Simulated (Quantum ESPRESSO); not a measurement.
## BeSe: deformation potentials from strained cells

Wanted: volume and shear deformation potentials of BeSe, with elastic constants from the same runs. The cell was relaxed beforehand at this level; its volume lies 0.9 % over that of the starting entry.

Main program and level: Quantum ESPRESSO 7.5; DFT LDA, scalar-relativistic, plane waves, GBRV ultrasoft pseudopotentials.

The database entry behind the starting cell differs from later determinations by our own check (about 1.3 % short), so it need not match the best structure at ambient conditions.

## 1. The starting structure

The structure is cubic, space group F-43m (No. 216). The conventional cell has a = 5.085 Å, b = 5.085 Å, c = 5.085 Å, α = 90.00°, β = 90.00°, γ = 90.00°. Be has 4 Se at 2.20 Å nearest. Nearest to Se lie 4 Be at 2.20 Å. Farther neighbours and most contacts between anions are not listed.

## 2. Ground state

The self-consistent density of the unstrained cell, on which its band runs build.

Contents of scf.in:

```
&control
   calculation = 'scf'
   prefix = 'x'
   outdir = './tmp'
   pseudo_dir = './pseudo'
   tprnfor = .true.
   tstress = .true.
/
&system
   ibrav = 0
   nat = 2
   ntyp = 2
   ecutwfc = 45.0
   ecutrho = 270.0
   occupations = 'fixed'
   nbnd = 7
/
&electrons
   conv_thr = 1.0d-12
   mixing_beta = 0.7
   electron_maxstep = 100
/
ATOMIC_SPECIES
 Be      9.0122  Be.upf
 Se     78.9710  Se.upf
CELL_PARAMETERS angstrom
     0.000000000    2.542290231    2.542290231
     2.542290231    0.000000000    2.542290231
     2.542290231    2.542290231    0.000000000
ATOMIC_POSITIONS crystal
 Be     0.000000000   0.000000000   0.000000000
 Se     0.250000000   0.250000000   0.250000000
K_POINTS automatic
 8 8 8 0 0 0
```

Run with:

```
> OMP_NUM_THREADS=1 mpirun -n 4 pw.x -nk 4 -in scf.in > scf.out
```

What it wrote:

```text
Program PWSCF v.7.5

     This program is part of the open-source Quantum ESPRESSO suite
     for quantum simulation of materials; please cite
         "P. Giannozzi et al., J. Phys.:Condens. Matter 21 395502 (2009);
         "P. Giannozzi et al., J. Phys.:Condens. Matter 29 465901 (2017);
         "P. Giannozzi et al., J. Chem. Phys. 152 154105 (2020);
     in publications or presentations arising from this work. More details at

     Message from routine setup:
[...]
Total force =     0.000000     Total SCF correction =     0.000000

     Computing stress (Cartesian axis) and pressure

          total   stress  (Ry/bohr**3)                   (kbar)     P=        0.04
   0.00000025   0.00000000   0.00000000            0.04        0.00        0.00
   0.00000000   0.00000025   0.00000000            0.00        0.04        0.00
   0.00000000   0.00000000   0.00000025            0.00        0.00        0.04

     Writing all to output data dir ./tmp/x.save/ :
     XML data file, charge density, pseudopotentials, collected wavefunctions

   JOB DONE.
[key lines of the parts left out:]
!    total energy              =     -71.30279524 Ry
convergence has been achieved in   8 iterations
```

The job ended after 2.9 s (4 MPI ranks of Arm Neoverse V1, shared host; peak memory 0.08 GiB).

Numbers from this step:

```yaml
free_energy: -970.1240 eV
energy_per_atom: -485.0620 eV
volume_per_atom: 16.43 Å³
pressure: 0.004 GPa
gap_on_the_ground_state_mesh: 2.392 eV
```

At this level the gap is 2.39 eV on the k-mesh of the self-consistent run, which can miss the band edges.

## 3. Curvature at the band edges

The curvature is taken from levels at small steps around each extremum, in 13 directions and at two step lengths.

Contents of bands.in:

```
&control
  verbosity = 'high'
   calculation = 'bands'
   prefix = 'x'
   outdir = './tmp'
   pseudo_dir = './pseudo'
/
&system
  nbnd = 13
   ibrav = 0
   nat = 2
   ntyp = 2
   ecutwfc = 45.0
   ecutrho = 270.0
   occupations = 'fixed'
/
&electrons
  diago_full_acc = .true.
  diago_thr_init = 1.0d-9
   conv_thr = 1.0d-12
   mixing_beta = 0.7
   electron_maxstep = 100
/
ATOMIC_SPECIES
 Be      9.0122  Be.upf
 Se     78.9710  Se.upf
CELL_PARAMETERS angstrom
     0.000000000    2.542290231    2.542290231
     2.542290231    0.000000000    2.542290231
     2.542290231    2.542290231    0.000000000
ATOMIC_POSITIONS crystal
 Be     0.000000000   0.000000000   0.000000000
 Se     0.250000000   0.250000000   0.250000000
K_POINTS crystal
 106
   0.000000000 -0.500000000 -0.500000000 1
   0.000000000 -0.483815278 -0.483815278 1
   0.016184722 -0.500000000 -0.483815278 1
   0.016184722 -0.483815278 -0.500000000 1
   0.011444327 -0.488555673 -0.477111346 1
  -0.011444327 -0.488555673 -0.500000000 1
   0.011444327 -0.477111346 -0.488555673 1
  -0.011444327 -0.500000000 -0.488555673 1
      [... 98 more points cut here ...]
```

Run with:

```
> OMP_NUM_THREADS=1 mpirun -n 4 pw.x -nk 4 -in bands.in > bands.out
```

What it wrote:

```text
[banner, memory and clock lines left out]
Program PWSCF v.7.5

     Atomic positions and unit cell read from directory:
     ./tmp/x.save/

     Message from routine setup:
     using ibrav=0 with symmetry is DISCOURAGED, use correct ibrav instead

     G-vector sticks info

     bravais-lattice index     =            0
     lattice parameter (alat)  =       6.7942  a.u.
     unit-cell volume          =     221.7696 (a.u.)^3
     number of atoms/cell      =            2
     number of atomic types    =            2
     number of electrons       =        10.00
[...]
k =-0.7071 0.0229-0.0000 (  1126 PWs)   bands (ev):

   -92.2813  -6.5683   0.3538   2.7899   2.7910   8.0117   9.7550  17.4294
    17.4419  20.4248  20.4294  22.0964  22.2116

          k =-0.7071 0.0000 0.0229 (  1126 PWs)   bands (ev):

   -92.2813  -6.5683   0.3538   2.7899   2.7910   8.0117   9.7550  17.4294
    17.4419  20.4248  20.4294  22.0964  22.2116

     [... levels at further points cut ...]
          k = 0.0099-0.0099-0.0099 (  1139 PWs)   bands (ev):

   -92.2814  -8.4703   5.5731   5.5932   5.5932  10.0286  10.5436  10.5436
    10.5531  17.6585  18.2882  18.2882  20.1251

     XML data file, pseudopotentials, collected wavefunctions
```

Run time: 9.6 s. Hardware: 4 MPI ranks; peak memory 0.09 GiB.

Numbers from this step:

```yaml
gap: 2.392 eV
least_direct_gap_at_the_extrema: 4.423 eV
```

Principal masses from central differences at 0.008 and 0.03 1/Å; none where several bands meet, where no mass tensor could be fitted or where the gap at the point is too small for a parabola; 0.04 and 0.08 1/Å away from Γ, extrapolated to zero step, since the plane-wave count jumps with k. Band extrema:

```tsv
band	point	k1	k2	k3	valleys in the zone	degeneracy	E - E_VBM (eV)	direct gap there (eV)	m1 (m_e)	m2 (m_e)	m3 (m_e)	DOS mass of one valley (m_e)	conductivity mass (m_e)	non-parabolicity (1/eV)
conduction	X	0	-0.5	-0.5	3	1	2.392	5.188	0.257	0.257	0.832	0.38	0.334	-
valence	Γ	0	0	0	1	3	0	4.423	-	-	-	-	-	-
```

The refined gap is 2.392 eV, within a few meV of the value on the ground-state mesh. The valence top is threefold here, which spin–orbit coupling would split.

## 4. Ground state of the strained cell: uniform, +1 %

Uniform scaling of the cell gives the volume potentials and the stiffness against it.

The cell differs from the one that the last finished run ended in (a 3.595 → 3.631 Å, b 3.595 → 3.631 Å, c 3.595 → 3.631 Å).

scf.in, as its differences from that of step 2:

```diff
@@ -18,3 +18,3 @@
 &electrons
-   conv_thr = 1.0d-12
+   conv_thr = 1.0d-10
    mixing_beta = 0.7
@@ -26,5 +26,5 @@
 CELL_PARAMETERS angstrom
-     0.000000000    2.542290231    2.542290231
-     2.542290231    0.000000000    2.542290231
-     2.542290231    2.542290231    0.000000000
+     0.000000000    2.567713133    2.567713133
+     2.567713133    0.000000000    2.567713133
+     2.567713133    2.567713133    0.000000000
 ATOMIC_POSITIONS crystal
@@ -33,2 +33,2 @@
 K_POINTS automatic
- 8 8 8 0 0 0
+ 6 6 6 0 0 0
```

Run with:

```
> OMP_NUM_THREADS=1 mpirun -n 4 pw.x -nk 4 -in scf.in > scf.out
```

What it wrote:

```text
[banner, memory and clock lines left out]
Program PWSCF v.7.5

     Message from routine setup:
     using ibrav=0 with symmetry is DISCOURAGED, use correct ibrav instead

     G-vector sticks info

     bravais-lattice index     =            0
     lattice parameter (alat)  =       6.8622  a.u.
     unit-cell volume          =     228.4894 (a.u.)^3
     number of atoms/cell      =            2
     number of atomic types    =            2
     number of electrons       =        10.00
[...]
atom    2 type  2   force =     0.00000000    0.00000000    0.00000000

     Total force =     0.000000     Total SCF correction =     0.000000

     Computing stress (Cartesian axis) and pressure

          total   stress  (Ry/bohr**3)                   (kbar)     P=      -23.26
  -0.00015815   0.00000000  -0.00000000          -23.26        0.00       -0.00
   0.00000000  -0.00015815   0.00000000            0.00      -23.26        0.00
   0.00000000  -0.00000000  -0.00015815            0.00       -0.00      -23.26

     XML data file, charge density, pseudopotentials, collected wavefunctions
[key lines of the parts left out:]
!    total energy              =     -71.30194824 Ry
convergence has been achieved in   7 iterations
```

Run time: 2.1 s. Hardware: 4 MPI ranks; peak memory 0.25 GiB; 8.2 s of CPU time.

A gap read on the k-mesh alone can miss the band edges.

## 5. Strained cell: uniform, +1 %

The levels at the band extrema in this cell.

Contents of bands.in:

```
&control
  verbosity = 'high'
   calculation = 'bands'
   prefix = 'x'
   outdir = './tmp'
   pseudo_dir = './pseudo'
/
&system
  nbnd = 13
   ibrav = 0
   nat = 2
   ntyp = 2
   ecutwfc = 45.0
   ecutrho = 270.0
   occupations = 'fixed'
/
&electrons
  diago_full_acc = .true.
  diago_thr_init = 1.0d-9
   conv_thr = 1.0d-10
   mixing_beta = 0.7
   electron_maxstep = 100
/
ATOMIC_SPECIES
 Be      9.0122  Be.upf
 Se     78.9710  Se.upf
CELL_PARAMETERS angstrom
     0.000000000    2.567713133    2.567713133
     2.567713133    0.000000000    2.567713133
     2.567713133    2.567713133    0.000000000
ATOMIC_POSITIONS crystal
 Be     0.000000000   0.000000000   0.000000000
 Se     0.250000000   0.250000000   0.250000000
K_POINTS crystal
 4
   0.000000000  0.500000000  0.500000000 1
   0.500000000  0.000000000  0.500000000 1
   0.500000000  0.500000000  0.000000000 1
   0.000000000  0.000000000  0.000000000 1
```

Run with:

```
> OMP_NUM_THREADS=1 mpirun -n 4 pw.x -nk 4 -in bands.in > bands.out
```

What it wrote:

```text
[banner, memory and clock lines left out]
Program PWSCF v.7.5

     Atomic positions and unit cell read from directory:
     ./tmp/x.save/

     Message from routine setup:
     using ibrav=0 with symmetry is DISCOURAGED, use correct ibrav instead

     G-vector sticks info

     bravais-lattice index     =            0
     lattice parameter (alat)  =       6.8622  a.u.
     unit-cell volume          =     228.4894 (a.u.)^3
     number of atoms/cell      =            2
     number of atomic types    =            2
     number of electrons       =        10.00
[...]
16.8657  19.7394  19.8482  21.6350  21.6350

          k = 0.0000 0.7071 0.0000 (  1162 PWs)   bands (ev):

   -92.7041  -6.8234   0.1586   2.5607   2.5607   7.7024   9.4021  16.8657
    16.8657  19.7394  19.8482  21.6350  21.6350

          k = 0.0000 0.0000 0.7071 (  1162 PWs)   bands (ev):

   -92.7041  -6.8234   0.1586   2.5607   2.5607   7.7024   9.4021  16.8657
    16.8657  19.7394  19.8482  21.6350  21.6350

          k = 0.0000 0.0000 0.0000 (  1211 PWs)   bands (ev):

   -92.7042  -8.6235   5.2486   5.2486   5.2486   9.4494  10.1941  10.1941
    10.1941  17.1375  17.8754  17.8754  19.6723

     XML data file, pseudopotentials, collected wavefunctions
```

Elapsed: 1.3 s, on 4 MPI ranks; peak memory 0.25 GiB.

From the highest filled level of the list; bands 1 to 5 are filled. Levels at the listed points:

```tsv
k1	k2	k3	band 3 (eV)	band 4 (eV)	band 5 (eV)	band 6 (eV)	band 7 (eV)	band 8 (eV)
0	0.5	0.5	-5.09	-2.688	-2.688	2.454	4.154	11.62
0.5	0	0.5	-5.09	-2.688	-2.688	2.454	4.154	11.62
0.5	0.5	0	-5.09	-2.688	-2.688	2.454	4.154	11.62
0	0	0	0	0	0	4.201	4.946	4.946
```

## 6. Ground state of the strained cell: uniform, -1 %

The same strain reversed: the difference of the two runs gives the linear term.

The cell differs from the one that the last finished run ended in (a 3.631 → 3.559 Å, b 3.631 → 3.559 Å, c 3.631 → 3.559 Å).

scf.in, as its differences from that of step 4:

```diff
@@ -26,5 +26,5 @@
 CELL_PARAMETERS angstrom
-     0.000000000    2.567713133    2.567713133
-     2.567713133    0.000000000    2.567713133
-     2.567713133    2.567713133    0.000000000
+     0.000000000    2.516867329    2.516867329
+     2.516867329    0.000000000    2.516867329
+     2.516867329    2.516867329    0.000000000
 ATOMIC_POSITIONS crystal
```

Run with:

```
> OMP_NUM_THREADS=1 mpirun -n 4 pw.x -nk 4 -in scf.in > scf.out
```

What it wrote:

```text
[banner, memory and clock lines left out]
Program PWSCF v.7.5

     Message from routine setup:
     using ibrav=0 with symmetry is DISCOURAGED, use correct ibrav instead

     G-vector sticks info

     bravais-lattice index     =            0
     lattice parameter (alat)  =       6.7263  a.u.
     unit-cell volume          =     215.1828 (a.u.)^3
     number of atoms/cell      =            2
     number of atomic types    =            2
     number of electrons       =        10.00
[...]
atom    2 type  2   force =     0.00000000    0.00000000   -0.00000000

     Total force =     0.000000     Total SCF correction =     0.000000

     Computing stress (Cartesian axis) and pressure

          total   stress  (Ry/bohr**3)                   (kbar)     P=       27.38
   0.00018613   0.00000000   0.00000000           27.38        0.00        0.00
  -0.00000000   0.00018613   0.00000000           -0.00       27.38        0.00
   0.00000000   0.00000000   0.00018613            0.00        0.00       27.38

     XML data file, charge density, pseudopotentials, collected wavefunctions
[key lines of the parts left out:]
!    total energy              =     -71.30183690 Ry
convergence has been achieved in   8 iterations
```

The job ended after 2.2 s (4 MPI ranks; peak memory 0.25 GiB; 8.4 s of CPU time).

The run ends at a pressure of 2.74 GPa.

## 7. Strained cell: uniform, -1 %

bands.in, as its differences from that of step 5:

```diff
@@ -27,5 +27,5 @@
 CELL_PARAMETERS angstrom
-     0.000000000    2.567713133    2.567713133
-     2.567713133    0.000000000    2.567713133
-     2.567713133    2.567713133    0.000000000
+     0.000000000    2.516867329    2.516867329
+     2.516867329    0.000000000    2.516867329
+     2.516867329    2.516867329    0.000000000
 ATOMIC_POSITIONS crystal
```

Run with:

```
> OMP_NUM_THREADS=1 mpirun -n 4 pw.x -nk 4 -in bands.in > bands.out
```

What it wrote:

```text
[banner, memory and clock lines left out]
Program PWSCF v.7.5

     Atomic positions and unit cell read from directory:
     ./tmp/x.save/

     Message from routine setup:
     using ibrav=0 with symmetry is DISCOURAGED, use correct ibrav instead

     G-vector sticks info

     bravais-lattice index     =            0
     lattice parameter (alat)  =       6.7263  a.u.
     unit-cell volume          =     215.1828 (a.u.)^3
     number of atoms/cell      =            2
     number of atomic types    =            2
     number of electrons       =        10.00
[...]
18.0772  21.1285  21.2409  22.7558  22.7558

          k = 0.0000 0.7071 0.0000 (  1106 PWs)   bands (ev):

   -91.8493  -6.2987   0.5515   3.0526   3.0526   8.2847  10.0808  18.0772
    18.0772  21.1285  21.2409  22.7558  22.7558

          k = 0.0000 0.0000 0.7071 (  1106 PWs)   bands (ev):

   -91.8493  -6.2987   0.5515   3.0526   3.0526   8.2847  10.0808  18.0772
    18.0772  21.1285  21.2409  22.7558  22.7558

          k = 0.0000 0.0000 0.0000 (  1067 PWs)   bands (ev):

   -91.8493  -8.3120   5.9639   5.9639   5.9639  10.6154  10.8953  10.8953
    10.8953  18.1921  18.7775  18.7775  20.6064

     XML data file, pseudopotentials, collected wavefunctions
```

Elapsed: 1.2 s, on 4 MPI ranks; peak memory 0.25 GiB.

From the highest filled level of the list; bands 1 to 5 are filled. Levels at the listed points:

```tsv
k1	k2	k3	band 3 (eV)	band 4 (eV)	band 5 (eV)	band 6 (eV)	band 7 (eV)	band 8 (eV)
0	0.5	0.5	-5.412	-2.911	-2.911	2.321	4.117	12.11
0.5	0	0.5	-5.412	-2.911	-2.911	2.321	4.117	12.11
0.5	0.5	0	-5.412	-2.911	-2.911	2.321	4.117	12.11
0	0	0	0	0	0	4.652	4.931	4.931
```

## 8. Ground state of the strained cell: along z, +1 %

A stretch along z lowers the symmetry: it can split degenerate edges and shift valleys on the z axis against those on x and y.

The cell differs from the one that the last finished run ended in (a 3.559 → 3.613 Å, b 3.559 → 3.613 Å, c 3.559 → 3.595 Å, γ 60.0 → 59.7°).

scf.in, as its differences from that of step 6:

```diff
@@ -26,5 +26,5 @@
 CELL_PARAMETERS angstrom
-     0.000000000    2.516867329    2.516867329
-     2.516867329    0.000000000    2.516867329
-     2.516867329    2.516867329    0.000000000
+     0.000000000    2.542290231    2.567713133
+     2.542290231    0.000000000    2.567713133
+     2.542290231    2.542290231    0.000000000
 ATOMIC_POSITIONS crystal
```

Run with:

```
> OMP_NUM_THREADS=1 mpirun -n 4 pw.x -nk 4 -in scf.in > scf.out
```

What it wrote:

```text
[banner, memory and clock lines left out]
Program PWSCF v.7.5

     Message from routine setup:
     using ibrav=0 with symmetry is DISCOURAGED, use correct ibrav instead

     G-vector sticks info

     bravais-lattice index     =            0
     lattice parameter (alat)  =       6.8283  a.u.
     unit-cell volume          =     223.9873 (a.u.)^3
     number of atoms/cell      =            2
     number of atomic types    =            2
     number of electrons       =        10.00
[...]
atom    2 type  2   force =     0.00000000    0.00000000    0.00000000

     Total force =     0.000000     Total SCF correction =     0.000000

     Computing stress (Cartesian axis) and pressure

          total   stress  (Ry/bohr**3)                   (kbar)     P=       -7.76
  -0.00003413  -0.00000000  -0.00000000           -5.02       -0.00       -0.00
  -0.00000000  -0.00003413   0.00000000           -0.00       -5.02        0.00
   0.00000000  -0.00000000  -0.00008995            0.00       -0.00      -13.23

     XML data file, charge density, pseudopotentials, collected wavefunctions
[key lines of the parts left out:]
!    total energy              =     -71.30237398 Ry
convergence has been achieved in   7 iterations
```

Elapsed: 2.8 s, on 4 MPI ranks; peak memory 0.25 GiB.

The run ends at a pressure of -0.78 GPa.

## 9. Strained cell: along z, +1 %

bands.in, as its differences from that of step 7:

```diff
@@ -27,5 +27,5 @@
 CELL_PARAMETERS angstrom
-     0.000000000    2.516867329    2.516867329
-     2.516867329    0.000000000    2.516867329
-     2.516867329    2.516867329    0.000000000
+     0.000000000    2.542290231    2.567713133
+     2.542290231    0.000000000    2.567713133
+     2.542290231    2.542290231    0.000000000
 ATOMIC_POSITIONS crystal
```

Run with:

```
> OMP_NUM_THREADS=1 mpirun -n 4 pw.x -nk 4 -in bands.in > bands.out
```

What it wrote:

```text
[banner, memory and clock lines left out]
Program PWSCF v.7.5

     Atomic positions and unit cell read from directory:
     ./tmp/x.save/

     Message from routine setup:
     using ibrav=0 with symmetry is DISCOURAGED, use correct ibrav instead

     G-vector sticks info

     bravais-lattice index     =            0
     lattice parameter (alat)  =       6.8283  a.u.
     unit-cell volume          =     223.9873 (a.u.)^3
     number of atoms/cell      =            2
     number of atomic types    =            2
     number of electrons       =        10.00
[...]
17.2631  20.2566  20.2703  21.9852  22.0029

          k = 0.0000 0.7107 0.0000 (  1150 PWs)   bands (ev):

   -92.4238  -6.6386   0.3083   2.6874   2.7034   7.8691   9.5927  17.2575
    17.2631  20.2566  20.2703  21.9852  22.0029

          k = 0.0000 0.0000 0.7036 (  1138 PWs)   bands (ev):

   -92.4237  -6.6794   0.2429   2.7726   2.7726   7.9401   9.6883  17.2524
    17.2524  20.1601  20.2343  22.0225  22.0225

          k = 0.0000 0.0000 0.0000 (  1139 PWs)   bands (ev):

   -92.4238  -8.5213   5.4434   5.4997   5.4997   9.8281  10.4172  10.4172
    10.4372  17.4826  18.0471  18.2888  19.7883

     XML data file, pseudopotentials, collected wavefunctions
```

Elapsed: 1.2 s, on 4 MPI ranks; peak memory 0.25 GiB.

From the highest filled level of the list; bands 1 to 5 are filled. Levels at the listed points:

```tsv
k1	k2	k3	band 3 (eV)	band 4 (eV)	band 5 (eV)	band 6 (eV)	band 7 (eV)	band 8 (eV)
0	0.5	0.5	-5.191	-2.812	-2.796	2.369	4.093	11.76
0.5	0	0.5	-5.191	-2.812	-2.796	2.369	4.093	11.76
0.5	0.5	0	-5.257	-2.727	-2.727	2.44	4.189	11.75
0	0	0	-0.0562	0	0	4.328	4.918	4.918
```

(Part 1 of 2 ends here.)

[Launcher and loader lines and one remark on files are left out of these logs.]

[Logs are printed without paths, hosts, clocks, repeated set-up lines and the standing remarks that a program may print on its own settings, such as how far it seeks lower states.]

[Hosts, paths, dates, database ids (printed as entryN), source tags and the programs' standing remarks are cut or masked in the printed files.]
